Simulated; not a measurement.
# Calculated records

**Glassy 71SiO2-29BaO (mol %) (65 atoms) in motion**

The cell holds 65 atoms: 17 Si, 7 Ba and 41 O. Cell: a = 10.034 Å, b = 10.034 Å, c = 10.034 Å, α = 90.0°, β = 90.0°, γ = 90.0°. 65 atoms (17 Si, 7 Ba, 41 O) placed at random at 3.34 g/cm^3, melted at 4000 K for 10 ps at fixed volume with the Morse and Coulomb pair potential with partial charges (Pedone, Malavasi, Menziani, Cormack and Segre, J. Phys. Chem. B 110, 11780 (2006)). Quenched from 4000 K to 300 K at 100 K/ps and fixed volume, held 10 ps at zero pressure.

| Item | Value |
| --- | --- |
| method | Kohn-Sham DFT, PBE, PAW (set soft_2), plane waves |
| program | unnamed code |
| settings of one run | cutoff 420 eV, 1×1×1 k-mesh, Fermi-Dirac occupations, smearing width 0.025 eV |
| cost | 2 runs, 55 min in all on 4 threads of Arm Neoverse N1, shared host (the runs of this entry) |
| notes | One k-point samples the zone, so gaps and level spacings can miss the band edges. The run spans 0.40 ps, too short for its means to be equilibrium values. The highest filled and lowest empty levels differ by 3.66 eV (at Γ alone); a semilocal functional tends to put such gaps too low. In a disordered cell it changes from sample to sample, and tail or defect levels can set it. The pressure of a single frame lacks the kinetic term, about 0.82 GPa here. The levels lack spin–orbit coupling, which is large for the heavy elements here. |
| mean temperature, second half | 921.3 K |
| temperature swing, second half | 71.98 K |
| free energy per atom | -1166.0663 eV/atom |
| pressure | 1.407 GPa |
| r.m.s. force component | 1.251 eV/Å |
| spacing of highest filled and lowest empty level | 3.659 eV |
| wall time of the 2 DFT runs | 55 min |

Over the second half of 400 fs the temperature averages 921 K with swings of 72 K r.m.s. The count of bonds goes from 114 in the first frame to 114 in the last, by one set of cutoffs: 4 pairs passed out of them and 4 came within.

[Hosts, paths, dates, database ids (printed as entryN), source tags and the programs' standing remarks are cut or masked in the printed files.]
